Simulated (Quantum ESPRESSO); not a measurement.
# BaZrO3 (Pm-3m): functionals and potentials for phonons

Aim: how far do the phonons of BaZrO3 (Pm-3m) hang on the functional and the potentials?

Calculated with Quantum ESPRESSO 7.5; DFT LDA, scalar-relativistic, plane waves, PseudoDojo norm-conserving pseudopotentials.

**What experiment says.**

“Excitation-Dependent Photoluminescence of BaZrO3:Eu3+ Crystals” (2022, pmc:9457899) reports for BaZrO3, cubic perovskite, by XRD Rietveld refinement (undoped submicron crystals from molten salt synthesis): lattice constant a (a, undoped) 4.1947 ± 0.0002 Å [submicron molten-salt powder; measurement temperature not stated].

“Broadband dielectric spectroscopy of Ba(Zr,Ti)O3: dynamics of relaxors and diffuse ferroelectrics” (2013, arxiv:1312.3131) quotes from earlier work for BaZrO3, cubic perovskite (ceramic, earlier study, 300 K): static dielectric constant (static permittivity) about 36 [polycrystalline ceramic; value quoted from the authors' earlier paper].

## 1. Starting point

The structure is cubic, space group Pm-3m (No. 221). Conventional cell: a = 4.191 Å, b = 4.191 Å, c = 4.191 Å, α = 90.00°, β = 90.00°, γ = 90.00°. Ba has 12 O at 2.96 Å nearest. Nearest to Zr lie 6 O at 2.10 Å. Nearest to O lie 2 Zr at 2.10 Å and 4 Ba at 2.96 Å. Farther neighbours and most contacts between anions are not listed.

## 2. A first look

Before anything dear is run, a loose run with smearing shows whether this is a metal and how far the cell is from rest.

probe.in reads:

```
 &control
    calculation='scf',
    prefix='x',
    outdir='./tmp',
    pseudo_dir='./pseudo',
    tprnfor=.true.,
    tstress=.true.,
    verbosity='high',
 /
 &system
    ibrav=1,
    celldm(1)=7.9204847,
    nat=5,
    ntyp=3,
    ecutwfc=84.0,
    occupations='smearing',
    smearing='gaussian',
    degauss=0.01,
 /
 &electrons
    conv_thr=1.0d-07,
    mixing_beta=0.7,
    electron_maxstep=100,
 /
ATOMIC_SPECIES
 Ba    137.3270  Ba.upf
 Zr     91.2240  Zr.upf
 O      15.9990  O.upf
ATOMIC_POSITIONS crystal
 Ba     0.000000000   0.000000000   0.000000000
 Zr     0.500000000   0.500000000   0.500000000
 O      0.000000000   0.500000000   0.500000000
 O      0.500000000   0.000000000   0.500000000
 O      0.500000000   0.500000000   0.000000000
K_POINTS automatic
 4 4 4 0 0 0
```

Launch:

```bash
> OMP_NUM_THREADS=1 mpirun -n 8 pw.x -nk 8 -in probe.in > probe.out
```

The log of the run:

```text
[banners, grids, parts of the stress and lines that vanish by symmetry left out]
Program PWSCF v.7.5
     bravais-lattice index     =            1
     lattice parameter (alat)  =       7.9205  a.u.
[...]
kinetic-energy cutoff     =      84.0000  Ry
     charge density cutoff     =     336.0000  Ry
     scf convergence threshold =      1.0E-07
[...]
Exchange-correlation= SLA  PW   NOGX NOGC
                           (   1   4   0   0   0   0   0)
[...]
48 Sym. Ops., with inversion, found
[...]
(     0          1          0      )
                  (     0          0          1      )
[...]
(  0.0000000  1.0000000  0.0000000 )
                  (  0.0000000  0.0000000  1.0000000 )
[...]
(     0         -1          0      )
                  (     0          0          1      )
[...]
( -1.0000000  0.0000000  0.0000000 )
                  (  0.0000000  1.0000000  0.0000000 )
[...]
number of k points=    10  Gaussian smearing, width (Ry)=  0.0100
[...]
End of self-consistent calculation
[...]
the Fermi energy is    11.0386 ev
!    total energy              =    -257.52446475 Ry
[...]
convergence has been achieved in  10 iterations
[...]
atom    1 type  1   force =     0.00000000    0.00000000    0.00000000
     atom    2 type  2   force =     0.00000000    0.00000000    0.00000000
     atom    3 type  3   force =     0.00000000    0.00000000    0.00000000
     atom    4 type  3   force =     0.00000000    0.00000000    0.00000000
     atom    5 type  3   force =     0.00000000    0.00000000    0.00000000
[...]
Total force =     0.000000     Total SCF correction =     0.000000
[...]
total   stress  (Ry/bohr**3)                   (kbar)     P=      -49.18
[...]
XML data file, charge density, pseudopotentials, collected wavefunctions

   JOB DONE.
```

The job ended after 5.2 s (8 MPI ranks of Arm Neoverse V2, shared host; 41 s of CPU time).

Numbers from this step:

```yaml
volume_per_atom: 14.73 Å³
pressure: -4.918 GPa
gap_on_the_k_mesh: 3.104 eV
```

A gap of 3.1 eV opens on this mesh, so the crystal is taken as an insulator; the start stands at -4.9 GPa.

## 3. Relaxing the cell and atoms

The relaxation runs at a cutoff a fifth above that of the response, since stress converges more slowly with the basis than frequencies do. Forces and stress are brought to rest with tight thresholds.

relax.in reads:

```
 &control
    calculation='vc-relax',
    prefix='x',
    outdir='./tmp',
    pseudo_dir='./pseudo',
    tprnfor=.true.,
    tstress=.true.,
    forc_conv_thr=2.0d-05,
    etot_conv_thr=1.0d-07,
    nstep=40,
 /
 &system
    ibrav=1,
    celldm(1)=7.9204847,
    nat=5,
    ntyp=3,
    ecutwfc=101,
    occupations='fixed',
    nbnd=22,
 /
 &electrons
    conv_thr=1.0d-11,
    mixing_beta=0.7,
    electron_maxstep=100,
 /
 &ions
 /
 &cell
    press_conv_thr=0.2,
 /
ATOMIC_SPECIES
 Ba    137.3270  Ba.upf
 Zr     91.2240  Zr.upf
 O      15.9990  O.upf
ATOMIC_POSITIONS crystal
 Ba     0.000000000   0.000000000   0.000000000
 Zr     0.500000000   0.500000000   0.500000000
 O      0.000000000   0.500000000   0.500000000
 O      0.500000000   0.000000000   0.500000000
 O      0.500000000   0.500000000   0.000000000
K_POINTS automatic
 6 6 6 0 0 0
```

Launch:

```bash
> OMP_NUM_THREADS=1 mpirun -n 8 pw.x -nk 8 -in relax.in > relax.out
```

The log of the run:

```text
[banners, grids, parts of the stress and lines that vanish by symmetry left out]
[banner, memory and clock lines left out]
Program PWSCF v.7.5

[...]
kinetic-energy cutoff     =     101.0000  Ry
     charge density cutoff     =     404.0000  Ry
     scf convergence threshold =      1.0E-11
[...]
energy convergence thresh.=      1.0E-07
     force convergence thresh. =      2.0E-05
     press convergence thresh. =      2.0E-01
     Exchange-correlation= SLA  PW   NOGX NOGC
                           (   1   4   0   0   0   0   0)
[...]
48 Sym. Ops., with inversion, found
[...]
number of k points=    20
[...]
End of self-consistent calculation
[...]
highest occupied, lowest unoccupied level (ev):     9.5476   12.6578
!    total energy              =    -257.52526315 Ry
[...]
convergence has been achieved in  16 iterations
[...]
atom    1 type  1   force =     0.00000000    0.00000000    0.00000000
     atom    2 type  2   force =     0.00000000    0.00000000    0.00000000
     atom    3 type  3   force =     0.00000000    0.00000000    0.00000000
     atom    4 type  3   force =     0.00000000    0.00000000    0.00000000
     atom    5 type  3   force =     0.00000000    0.00000000    0.00000000
     Total force =     0.000000     Total SCF correction =     0.000000
[...]
total   stress  (Ry/bohr**3)                   (kbar)     P=      -49.11
[...]
number of bfgs steps    =   0
[...]
CELL_PARAMETERS (alat=  7.92048470)
[...]
ATOMIC_POSITIONS (crystal)
Ba               0.0000000000        0.0000000000        0.0000000000
Zr               0.5000000000        0.5000000000        0.5000000000
O                0.0000000000        0.5000000000        0.5000000000
O                0.5000000000        0.0000000000        0.5000000000
[...]
New effective cutoffs (rho, wfc):  410.20  102.69
[...]
End of self-consistent calculation
[...]
highest occupied, lowest unoccupied level (ev):     9.8860   13.0489
!    total energy              =    -257.52771401 Ry
[...]
convergence has been achieved in   9 iterations
[...]
atom    1 type  1   force =     0.00000000    0.00000000    0.00000000
     atom    2 type  2   force =     0.00000000    0.00000000    0.00000000
     atom    3 type  3   force =     0.00000000    0.00000000    0.00000000
     atom    4 type  3   force =     0.00000000    0.00000000    0.00000000
     atom    5 type  3   force =     0.00000000    0.00000000    0.00000000
     Total force =     0.000000     Total SCF correction =     0.000000
[...]
total   stress  (Ry/bohr**3)                   (kbar)     P=       -8.39
[...]
number of bfgs steps    =   1
[...]
CELL_PARAMETERS (alat=  7.92048470)
[...]
ATOMIC_POSITIONS (crystal)
[...]
New effective cutoffs (rho, wfc):  411.60  103.04
[...]
End of self-consistent calculation
[...]
highest occupied, lowest unoccupied level (ev):     9.9557   13.1291
!    total energy              =    -257.52778100 Ry
[...]
convergence has been achieved in  10 iterations
[...]
atom    1 type  1   force =     0.00000000    0.00000000    0.00000000
     atom    2 type  2   force =     0.00000000    0.00000000    0.00000000
     atom    3 type  3   force =     0.00000000    0.00000000    0.00000000
     atom    4 type  3   force =     0.00000000    0.00000000    0.00000000
[...]
Total force =     0.000000     Total SCF correction =     0.000000
[...]
total   stress  (Ry/bohr**3)                   (kbar)     P=        0.45
[...]
number of bfgs steps    =   2
[...]
CELL_PARAMETERS (alat=  7.92048470)
[...]
ATOMIC_POSITIONS (crystal)
[...]
New effective cutoffs (rho, wfc):  411.53  103.02
[...]
End of self-consistent calculation
[...]
highest occupied, lowest unoccupied level (ev):     9.9521   13.1250
!    total energy              =    -257.52778118 Ry
[...]
convergence has been achieved in   6 iterations
[...]
Total force =     0.000000     Total SCF correction =     0.000000
[...]
total   stress  (Ry/bohr**3)                   (kbar)     P=       -0.00
[...]
number of bfgs steps    =   3
[...]
small trust_radius: resetting bfgs history
[...]
CELL_PARAMETERS (alat=  7.92048470)
[...]
ATOMIC_POSITIONS (crystal)
[...]
New effective cutoffs (rho, wfc):  411.53  103.02
[...]
End of self-consistent calculation
[...]
highest occupied, lowest unoccupied level (ev):     9.9522   13.1250
!    total energy              =    -257.52778118 Ry
[...]
convergence has been achieved in   3 iterations
[...]
atom    3 type  3   force =     0.00000000    0.00000000    0.00000000
     atom    4 type  3   force =     0.00000000    0.00000000    0.00000000
     atom    5 type  3   force =     0.00000000    0.00000000    0.00000000
     Total force =     0.000000     Total SCF correction =     0.000000
[...]
total   stress  (Ry/bohr**3)                   (kbar)     P=       -0.00
[...]
bfgs converged in   5 scf cycles and   4 bfgs steps
[...]
End of BFGS Geometry Optimization
     Final enthalpy           =    -257.5277811845 Ry
     File ./tmp/x.bfgs deleted, as requested
[...]
CELL_PARAMETERS (alat=  7.92048470)
[...]
ATOMIC_POSITIONS (crystal)
[...]
O                0.5000000000        0.0000000000        0.5000000000
O                0.5000000000        0.5000000000        0.0000000000
[...]
Final scf calculation at the relaxed structure.
[...]
kinetic-energy cutoff     =     101.0000  Ry
     charge density cutoff     =     404.0000  Ry
     scf convergence threshold =      1.0E-13
[...]
press convergence thresh. =      2.0E-01
     Exchange-correlation= SLA  PW   NOGX NOGC
                           (   1   4   0   0   0   0   0)
[...]
48 Sym. Ops., with inversion, found
[...]
number of k points=    20
[...]
End of self-consistent calculation
[...]
highest occupied, lowest unoccupied level (ev):     9.9522   13.1250
!    total energy              =    -257.52777711 Ry
[...]
convergence has been achieved in  22 iterations
[...]
atom    1 type  1   force =     0.00000000    0.00000000    0.00000000
     atom    2 type  2   force =     0.00000000    0.00000000    0.00000000
     atom    3 type  3   force =     0.00000000    0.00000000    0.00000000
     atom    4 type  3   force =     0.00000000    0.00000000    0.00000000
     atom    5 type  3   force =     0.00000000    0.00000000    0.00000000
     Total force =     0.000000     Total SCF correction =     0.000000
[...]
total   stress  (Ry/bohr**3)                   (kbar)     P=        0.00
[...]
XML data file, charge density, pseudopotentials, collected wavefunctions
```

The job ended after 64 s (8 MPI ranks).

Step by step:

| step | energy less that of the first step (eV) | largest force (eV/Å) | pressure (GPa) | volume (Å³) |
| --- | --- | --- | --- | --- |
| 1 | 0.0000 | 0.0000 | -4.91 | 73.63 |
| 2 | -0.0333 | 0.0000 | -0.84 | 71.80 |
| 3 | -0.0343 | 0.0000 | 0.04 | 71.44 |
| 4 | -0.0343 | 0.0000 | 0.00 | 71.46 |
| 5 | -0.0343 | 0.0000 | 0.00 | 71.46 |
| 6 | -0.0342 | 0.0000 | 0.00 | 71.46 |

| conventional cell, symmetrised | before | after | change |
| --- | --- | --- | --- |
| a (Å) | 4.191 | 4.150 | -1.0 % |
| b (Å) | 4.191 | 4.150 | -1.0 % |
| c (Å) | 4.191 | 4.150 | -1.0 % |
| volume (Å³/atom) | 14.73 | 14.29 | -3.0 % |

Final coordinates:

```
Ba Zr O
1.0
     4.14965    0.00000    0.00000
     0.00000    4.14965    0.00000
     0.00000    0.00000    4.14965
Ba Zr O
1 1 3
Direct
  0.00000 0.00000 0.00000
  0.50000 0.50000 0.50000
  0.00000 0.50000 0.50000
  0.50000 0.00000 0.50000
  0.50000 0.50000 0.00000
```

The last row of the table of steps is pw.x's closing run on a basis chosen anew for the final cell, so its energy can jump.

This step gave:

```
volume per atom   : 14.29 Å³
pressure          : 0 GPa
gap on the k-mesh : 3.173 eV
```

The volume changes by -3.0 % from the cell with which this run began.

## 4. Self-consistent run for the response

The response is built on this ground state, so it is converged far tighter than an energy would need. With a gap, occupations are fixed, which also allows the response to an electric field.

scf.in reads:

```
 &control
    calculation='scf',
    prefix='x',
    outdir='./tmp',
    pseudo_dir='./pseudo',
    tprnfor=.true.,
    tstress=.true.,
 /
 &system
    ibrav=1,
    celldm(1)=7.84169293,
    nat=5,
    ntyp=3,
    ecutwfc=84.0,
    occupations='fixed',
    nbnd=22,
 /
 &electrons
    conv_thr=1.0d-12,
    mixing_beta=0.7,
    electron_maxstep=100,
 /
ATOMIC_SPECIES
 Ba    137.3270  Ba.upf
 Zr     91.2240  Zr.upf
 O      15.9990  O.upf
ATOMIC_POSITIONS crystal
 Ba     0.000000000   0.000000000   0.000000000
 Zr     0.500000000   0.500000000   0.500000000
 O      0.000000000   0.500000000   0.500000000
 O      0.500000000   0.000000000   0.500000000
 O      0.500000000   0.500000000   0.000000000
K_POINTS automatic
 6 6 6 0 0 0
```

Launch:

```bash
> OMP_NUM_THREADS=1 mpirun -n 8 pw.x -nk 8 -in scf.in > scf.out
```

The log of the run:

```text
[banners, grids, parts of the stress and lines that vanish by symmetry left out]
[banner, memory and clock lines left out]
Program PWSCF v.7.5

[...]
kinetic-energy cutoff     =      84.0000  Ry
     charge density cutoff     =     336.0000  Ry
     scf convergence threshold =      1.0E-12
[...]
Exchange-correlation= SLA  PW   NOGX NOGC
                           (   1   4   0   0   0   0   0)
[...]
48 Sym. Ops., with inversion, found
[...]
number of k points=    20
[...]
End of self-consistent calculation
[...]
highest occupied, lowest unoccupied level (ev):     9.9521   13.1251
!    total energy              =    -257.52771792 Ry
[...]
convergence has been achieved in  20 iterations
[...]
atom    1 type  1   force =     0.00000000    0.00000000    0.00000000
     atom    2 type  2   force =     0.00000000    0.00000000    0.00000000
     atom    3 type  3   force =     0.00000000    0.00000000    0.00000000
     atom    4 type  3   force =     0.00000000    0.00000000    0.00000000
     atom    5 type  3   force =     0.00000000    0.00000000    0.00000000
     Total force =     0.000000     Total SCF correction =     0.000000
[...]
total   stress  (Ry/bohr**3)                   (kbar)     P=       -0.29
[...]
XML data file, charge density, pseudopotentials, collected wavefunctions
```

It took 11 s on 8 MPI ranks; 88 s of CPU time.

Numbers from this step:

| Item | Value |
| --- | --- |
| pressure | -0.02900 GPa |

The cell stands at -0.029 GPa, close enough for phonons.

(Part 1 of 4 ends here.)

[Host names and launcher messages were left out of these logs when they were recorded.]

[Logs are printed without paths, hosts, clocks, repeated set-up lines and the standing remarks that a program may print on its own settings, such as how far it seeks lower states.]

[Hosts, paths, dates, database ids (printed as entryN), source tags and the programs' standing remarks are cut or masked in the printed files.]
